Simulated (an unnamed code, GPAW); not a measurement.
## HgH2S2 (model structure): convergence and level of theory in optics

Aim: to see which settings the spectrum of HgH2S2 (model structure) depends on. The structure is a model built here, which may or may not match a known phase. It was built so: All Cd replaced by Hg and O replaced by S in the P-3m1 structure of CdH2O2. The cell is first relaxed with the unnamed code.

Calculated with GPAW 26.7.0; DFT, PBE, plane-wave PAW (GPAW data sets), scalar-relativistic, RPA, optical limit.

### Step 1. The starting structure

The structure is trigonal, space group P-3m1 (No. 164). The conventional cell has a = 4.133 Å, b = 4.133 Å, c = 5.459 Å, α = 90.00°, β = 90.00°, γ = 120.00°. Hg has 6 S at 2.72 Å nearest. Nearest to S lie 1 H at 1.14 Å and 3 Hg at 2.72 Å. Nearest to H lie 1 S at 1.14 Å. All Cd replaced by Hg and O replaced by S in the P-3m1 structure of CdH2O2. Farther neighbours and most contacts between anions are not listed.

### Step 2. Relaxation

Spectra hang on bond lengths, so the cell is first brought to its minimum.

This step: DFT, PBE, plane-wave PAW, default files, scalar-relativistic, relaxation (unnamed code).

input.yaml reads:

```yaml
crystal:
  lattice:
    - [4.13334325, 0.0, 0.0]
    - [-2.06667162, 3.57958026, 0.0]
    - [0.0, 0.0, 5.45893482]
  atoms:
    - { symbol: Hg, position: [0.0, 0.0, 0.0] }
    - { symbol: S, position: [0.33333333, 0.66666667, 0.240628] }
    - { symbol: S, position: [0.66666667, 0.33333333, 0.759372] }
    - { symbol: H, position: [0.33333333, 0.66666667, 0.44903928] }
    - { symbol: H, position: [0.66666667, 0.33333333, 0.55096072] }
kpoints:
  mp_grid: { grid: [6, 6, 4] }
scf:
  occupations: { method: fermi_dirac, width: 0.05 }
hamiltonian:
  xc: pbe
output:
  forces: true
  stress: true
  write_density: true
  write_potential: true
  elf: true
  volumetric_format: npy
relax:
  f_tol: 0.02
  max_steps: 50
  cell: {}
```

On the command line:

```sh
dft run input.yaml --threads 1 --pin off --max-ram 4096MiB --backend cpu --events-out ev --progress --plain --runs-dir out
```

Numbers of over 12 decimals in the logs are rounded to 6 here.

Output:

```text
Engine: dft, aarch64-unknown-linux-gnu
Pseudopotentials: kind: paw
Pseudopotential: Hg, paw, valence charge 20, recommended cutoff 420 eV (normal), Hg.paw
Pseudopotential: S, paw, valence charge 6, recommended cutoff 420 eV (normal), S.paw
Pseudopotential: H, paw, valence charge 1, recommended cutoff 420 eV (normal), H.paw
Functional definition: PBE
  parameter kappa = 0.804
[...]
cell:  # Å, volume = 97.6454 Å³
    - [4.303081, -3.005297045294514e-9, 8.29408690620801e-17]
    - [-2.151540, 3.726577, -4.147043453104007e-17]
    - [1.0954057540180663e-16, 0, 6.089229]
  atoms:
    - { symbol: Hg, position: [0, 0, 3.813323001303339e-19] }
    - { symbol: S, position: [0.333333, 0.666667, 0.206276] }
    - { symbol: S, position: [0.666667, 0.333333, 0.793724] }
    - { symbol: H, position: [0.333333, 0.666667, 0.429465] }
    - { symbol: H, position: [0.666667, 0.333333, 0.570535] }
[key lines of the parts left out:]
SCF converged after 6 iterations
Free energy (F): -15649.374378 eV
Fermi energy:    4.478257 eV
P = ⅓ Tr σ = -0.0070 GPa (-0.070 kbar)
```

Elapsed: 25 s, on 1 thread of Arm Neoverse V2, shared host; peak memory 0.38 GiB.

Step by step:

```
step  energy less that of the first step (eV)  largest force component (eV/Å)  pressure (GPa)  volume (Å³)
   1                                   0.0000                          9.6380           17.79        80.77
   2                                  -1.4874                          3.5006            5.88        91.60
   3                                  -1.7017                          1.4967           -0.93        94.10
   4                                  -1.8497                          0.3616           -0.37        97.35
   5                                  -1.8589                          0.0694           -0.04        96.55
   6                                  -1.8606                          0.0194            0.01        95.95
   7                                  -1.8607                          0.0131            0.01        96.01
   8                                  -1.8607                          0.0037            0.01        96.23
  9*                                  -1.8694                          0.0091            0.05        96.23
  10                                  -1.8695                          0.0078            0.04        97.02
  11                                  -1.8694                          0.0014           -0.01        97.65
 12*                                  -1.8699                          0.0015           -0.01        97.65
```

Relaxation steps marked * repeat the geometry before them on a plane-wave basis chosen anew for their cell, so energy and pressure can jump there.

Forces are held to the 12 operations that the run works with; a distortion that breaks them can't arise in this run.

```
conventional cell, symmetrised  before  after   change
                         a (Å)   4.133  4.303   +4.1 %
                         b (Å)   4.133  4.303   +4.1 %
                         c (Å)   5.459  6.089  +11.5 %
              volume (Å³/atom)   16.15  19.53  +20.9 %
```

The atoms that moved most (Å, as changes of fractional coordinates times the final cell):

```
atom     dx     dy      dz  length
  S3  0.000  0.000   0.209   0.209
  S2  0.000  0.000  -0.209   0.209
  H5  0.000  0.000   0.119   0.119
  H4  0.000  0.000  -0.119   0.119
```

The relaxed structure:

```cif
data_structure
_symmetry_space_group_name_H-M 'P 1'
_symmetry_Int_Tables_number 1
_cell_length_a 4.3031
_cell_length_b 4.3031
_cell_length_c 6.0892
_cell_angle_alpha 90.000
_cell_angle_beta 90.000
_cell_angle_gamma 120.000
_cell_volume 97.65
loop_
_atom_site_label
_atom_site_type_symbol
_atom_site_fract_x
_atom_site_fract_y
_atom_site_fract_z
_atom_site_occupancy
Hg1 Hg 0.00000 0.00000 0.00000 1
S2 S 0.33333 0.66667 0.20628 1
S3 S 0.66667 0.33333 0.79372 1
H4 H 0.33333 0.66667 0.42947 1
H5 H 0.66667 0.33333 0.57053 1
```

The relaxation ends with a largest force component of 0.0015 eV/Å and a pressure of -0.01 GPa.

### Step 3. Ground state

First the ground state: is it a metal or has it a gap?

This step: DFT, PBE, plane-wave PAW (GPAW data sets), scalar-relativistic, ground state (GPAW 26.7.0).

gs.py reads:

```python
from ase import Atoms
from ase.dft.bandgap import bandgap
from gpaw import GPAW, PW, FermiDirac

atoms = Atoms(['Hg', 'S', 'S', 'H', 'H'],
              cell=[[4.30308076, 0.00000000, 0.00000000],
                    [-2.15154038, 3.72657726, 0.00000000],
                    [0.00000000, 0.00000000, 6.08922857]],
              scaled_positions=[[1.00000000, 1.00000000, 0.00000000],
                                [0.33333333, 0.66666667, 0.20627586],
                                [0.66666667, 0.33333333, 0.79372414],
                                [0.33333333, 0.66666667, 0.42946518],
                                [0.66666667, 0.33333333, 0.57053482]],
              pbc=[True, True, True])
atoms.calc = GPAW(mode=PW(450), xc='PBE', kpts={'size': (6, 6, 4), 'gamma': True},
                  occupations=FermiDirac(0.05), maxiter=150, txt='gs.txt')
print('energy (eV)', atoms.get_potential_energy())
print('Fermi level (eV)', atoms.calc.get_fermi_level())
print('valence electrons', atoms.calc.get_number_of_electrons())
print('gap (eV)', bandgap(atoms.calc, output=None)[0])
print('direct gap (eV)', bandgap(atoms.calc, direct=True, output=None)[0])
atoms.calc.write('gs.gpw')
```

On the command line:

```sh
OMP_NUM_THREADS=1 python gs.py
```

Output:

```text
__  _  _
 | _ |_)|_||  |
 |__||  | ||/\| - 26.7.0

Versions:
  Python: 3.12.14
  ASE:    3.29.0
  Numpy:  2.5.5
  Scipy:  1.18.1
  Libxc:  7.0.0

Input parameters:
  mode=PW(ecut=450.000000),
  kpts=MonkhorstPack(size=(6, 6, 4), gamma=True),
  maxiter=150,
  occupations=Occupations(name='fermi-dirac', width=0.05, fixmagmom=False),
  xc=XC(name='PBE')

Diagonalizing LCAO Hamiltonian
Converting LCAO to pw mode

[...]
|         20 |         8.415 |     0.000 |
|         21 |         9.801 |     0.000 |

Gap: 0.546 eV
Transition (v -> c):
  (s=0, k=44, n=15, [0.50, 0.50, 0.00]) -> (s=0, k=0, n=16, [0.00, 0.00, 0.00])
Direct/indirect transitions are different
Direct gap: 0.897 eV
Transition at: (s=0, k=0, n=15, [0.00, 0.00, 0.00])

--- standard output ---
energy (eV) -15.969585
Fermi level (eV) 2.345916
valence electrons 32.0
gap (eV) 0.545567
direct gap (eV) 0.897350
[key lines of the parts left out:]
Converged in 10 steps
Free energy:     -15.969638
dipole moment: (-7.302345, -12.648032, -20.666889)  # |e|*Ang
```

Numbers from this step:

```
energy                 : -15.97 eV
Fermi energy           : 2.346 eV
gap on the k-mesh      : 0.5456 eV
direct gap on the mesh : 0.8973 eV
electrons              : 32
```

There is a gap, 0.55 eV on this mesh (points off the mesh can give less), so no carriers' term is needed.

### Step 4. Bands for the response

The response needs many more empty bands than the density does.

This step: DFT, PBE, plane-wave PAW (GPAW data sets), scalar-relativistic, bands at fixed density (GPAW 26.7.0).

nscf.py reads:

```python
from ase.dft.bandgap import bandgap
from gpaw import GPAW, FermiDirac

calc = GPAW('gs.gpw').fixed_density(kpts={'size': (12, 12, 6), 'gamma': True}, nbands=55, convergence={'bands': 49},
                                    occupations=FermiDirac(0.001), txt='nscf.txt')
print('gap (eV)', bandgap(calc, output=None)[0])
print('direct gap (eV)', bandgap(calc, direct=True, output=None)[0])
print('top band over the Fermi level (eV)', min(calc.get_eigenvalues(kpt=k)[48] for k in range(len(calc.get_ibz_k_points()))) - calc.get_fermi_level())
calc.write('full.gpw', mode='all')
```

On the command line:

```sh
OMP_NUM_THREADS=1 python nscf.py
```

Output:

```text
Diagonalizing LCAO Hamiltonian
Converting LCAO to pw mode
convergence criteria:
- Maximum integral of absolute [eigenst]ate change: 4e-08 eV^2 / valence electron
maximum number of iterations: 150

SCF iterations
|iter     |      energy | eigst |  dens |
|iter:   1||             | +3.38 |       |
|iter:   2||             | +2.10 |       |
|iter:   3||             | +1.11 |       |
[...]
|iter:  11||             | -6.41 |       |
|iter:  12||             | -7.15 |       |
|iter:  13||             | -7.68c|       |
SCF steps: 13
  __  _  _
 | _ |_)|_||  |
 |__||  | ||/\| - 26.7.0

Versions:
  Python: 3.12.14
  ASE:    3.29.0
  Numpy:  2.5.5
  Scipy:  1.18.1
  Libxc:  7.0.0

Input parameters:
  mode=PW(ecut=450.000000),
  convergence={'bands': 49},
  gpts=array([24, 24, 30]),
  kpts=MonkhorstPack(size=(12, 12, 6), gamma=True),
  maxiter=150,
  nbands=55,
  occupations=Occupations(name='fermi-dirac', width=0.001, fixmagmom=False),
  parallel={},
  xc=XC(name='PBE')

--- standard output ---
gap (eV) 0.545567
direct gap (eV) 0.897350
top band over the Fermi level (eV) 23.537050
```

### Step 5. Dielectric function, RPA

Transitions between filled and empty bands, summed over the zone, give the optical response, so mesh, band count and broadening shape it.

The induced potential is part of this response.

This step: DFT, PBE, plane-wave PAW (GPAW data sets), scalar-relativistic, RPA, optical limit (GPAW 26.7.0).

df.py reads:

```python
from gpaw.response.df import DielectricFunction

df = DielectricFunction('full.gpw', frequencies={'type': 'nonlinear', 'domega0': 0.03, 'omega2': 8},
                        ecut=80,
                        eta=0.1,
                        nbands=49,
                        txt='df.txt')
for direction in ['x', 'z']:
    df.get_dielectric_function(xc='RPA', direction=direction, filename=f'df_{direction}.csv')
```

On the command line:

```sh
OMP_NUM_THREADS=1 python df.py
```

Output:

```text
Using integrator: PointIntegrator
NonLinearFrequencyDescriptor(from 0.000 to 88.070 eV, 529 points)
Nonperiodic BCs:  [False False False]
Using integrator: PointIntegrator
NonLinearFrequencyDescriptor(from 0.000 to 88.070 eV, 529 points)
Nonperiodic BCs:  [False False False]

Calculating chi0 body with:
    Ground state adapter containing:
    Number of spins: 1
    Number of kpoints: 864
    Number of irreducible kpoints: 242
    Number of completely occupied states: 16
    Number of partially occupied states: 16

    Linear response parametrization:
    q_c: [0.0, 0.0, 0.0]
[...]
Calculating chi0 optical extensions with:
    Ground state adapter containing:
    Number of spins: 1
    Number of kpoints: 864
    Number of irreducible kpoints: 242
    Number of completely occupied states: 16
    Number of partially occupied states: 16

    Linear response parametrization:
    Number of frequency points: 529
    Planewave cutoff: 80.0
    Number of bands: 49
    Number of planewaves: 183
    Broadening (eta): 0.1
Integrating chi0 head and wings.

Symmetries of q_c:
    Direct symmetries (Uq -> q): 4
    Indirect symmetries (TUq -> q): 0
In total 4 allowed symmetries.

242 groups of equivalent kpoints. 71.990741% reduction.

Integral kind: spectral function wings
```

Read-outs, printed or worked out from the files:

| Property | Result |
| --- | --- |
| electronic dielectric constant ε∞, mean over x, y and z (by symmetry where fewer were run) | 5.329 |

The Im ε has structure finer than the step of the table below, so its rows give means over 1 eV, whole bins alone (the curve runs from 0 to 23.4 eV). Peaks (eV: height): E ∥ x 3.0: 4.21, 4.4: 9.74; E ∥ z 5.6: 4.31, 8.3: 3.83, 11.9: 3.23.

Sum at mesh points, not converged in k; values under the direct gap are tails of Lorentzian lines. Im ε against photon energy; means over each step:

```
photon energy (eV)  E ∥ x   E ∥ z
                 1  0.548  0.0309
                 2   2.59   0.249
                 3   3.50   0.535
                 4   7.00   0.799
                 5   5.39    2.81
                 6   2.67    3.48
                 7   3.20    2.66
                 8   2.70    3.56
                 9   1.95    2.58
                10   1.62    2.16
                11   1.58    2.38
                12   1.23    2.75
                13   1.33    1.84
                14  0.906    1.36
                15  0.647   0.838
                16  0.754   0.836
                17  0.664   0.760
                18  0.577   0.740
                19  0.459   0.508
                20  0.397   0.406
                21  0.359   0.347
                22  0.401   0.308
```

### Step 6. ALDA kernel

ALDA on top of RPA lets exchange and correlation respond too.

This step: DFT, PBE, plane-wave PAW (GPAW data sets), scalar-relativistic, linear-response TDDFT with the ALDA kernel, optical limit (GPAW 26.7.0).

Changes to df.py since step 5:

```diff
@@ -7,3 +7,3 @@
                         txt='df.txt')
-for direction in ['x', 'z']:
-    df.get_dielectric_function(xc='RPA', direction=direction, filename=f'df_{direction}.csv')
+for direction in ['x']:
+    df.get_dielectric_function(xc='ALDA', direction=direction, filename=f'df_{direction}.csv')
```

On the command line:

```sh
OMP_NUM_THREADS=1 python df.py
```

Output:

```text
Using integrator: PointIntegrator
NonLinearFrequencyDescriptor(from 0.000 to 88.070 eV, 529 points)
Nonperiodic BCs:  [False False False]
Using integrator: PointIntegrator
NonLinearFrequencyDescriptor(from 0.000 to 88.070 eV, 529 points)
Nonperiodic BCs:  [False False False]

Calculating chi0 body with:
    Ground state adapter containing:
    Number of spins: 1
    Number of kpoints: 864
    Number of irreducible kpoints: 242
    Number of completely occupied states: 16
    Number of partially occupied states: 16

    Linear response parametrization:
    q_c: [0.0, 0.0, 0.0]
[...]
Calculating chi0 optical extensions with:
    Ground state adapter containing:
    Number of spins: 1
    Number of kpoints: 864
    Number of irreducible kpoints: 242
    Number of completely occupied states: 16
    Number of partially occupied states: 16

    Linear response parametrization:
    Number of frequency points: 529
    Planewave cutoff: 80.0
    Number of bands: 49
    Number of planewaves: 183
    Broadening (eta): 0.1
Integrating chi0 head and wings.

Symmetries of q_c:
    Direct symmetries (Uq -> q): 4
    Indirect symmetries (TUq -> q): 0
In total 4 allowed symmetries.

242 groups of equivalent kpoints. 71.990741% reduction.

Integral kind: spectral function wings
```

Read-outs, printed or worked out from the files:

```
electronic dielectric constant ε∞ along x : 6.466
```

The Im ε has structure finer than the step of the table below, so its rows give means over 0.5 eV, whole bins alone (the curve runs from 0 to 23.4 eV). Peaks (eV: height): base run 3.02: 4.21, 4.42: 9.74; ALDA kernel 3.02: 4.58, 4.38: 10.1.

The runs together. The Im ε by photon energy; means over each step:

```
photon energy (eV)  base run  ALDA kernel
               0.5    0.0679       0.0712
               1.0     0.397        0.411
               1.5      1.45         1.50
               2.0      2.62         2.76
               2.5      3.49         3.70
               3.0      3.69         4.00
               3.5      4.04         4.67
               4.0      6.82         7.86
               4.5      8.90         8.94
               5.0      4.83         4.54
               5.5      3.17         3.10
               6.0      2.58         2.63
               6.5      2.93         3.04
               7.0      3.26         3.34
               7.5      3.26         3.30
               8.0      2.59         2.54
               8.5      2.18         2.22
               9.0      1.98         2.08
               9.5      1.66         1.77
              10.0      1.57         1.71
              10.5      1.74         1.91
              11.0      1.60         1.71
              11.5      1.31         1.40
              12.0      1.21         1.31
              12.5      1.32         1.49
              13.0      1.36         1.47
              13.5      1.13         1.16
              14.0     0.899        0.903
              14.5     0.740        0.752
              15.0     0.619        0.648
              15.5     0.711        0.811
              16.0     0.763        0.805
              16.5     0.676        0.703
              17.0     0.670        0.676
              17.5     0.627        0.627
              18.0     0.584        0.582
              18.5     0.511        0.493
              19.0     0.461        0.453
              19.5     0.423        0.418
              20.0     0.400        0.402
              20.5     0.361        0.364
              21.0     0.357        0.371
              21.5     0.380        0.400
              22.0     0.403        0.412
              22.5     0.402        0.400
              23.0     0.375        0.372
```

ε∞ along x goes from 6.20 to 6.47.

(Continued in part 2 of 2.)

[Machine, clock and banner lines and Python warnings are left out of the logs.]

[Logs are printed without paths, hosts, clocks, repeated set-up lines and the standing remarks that a program may print on its own settings, such as how far it seeks lower states.]

[Hosts, paths, dates, database ids (printed as entryN), source tags and the programs' standing remarks are cut or masked in the printed files.]
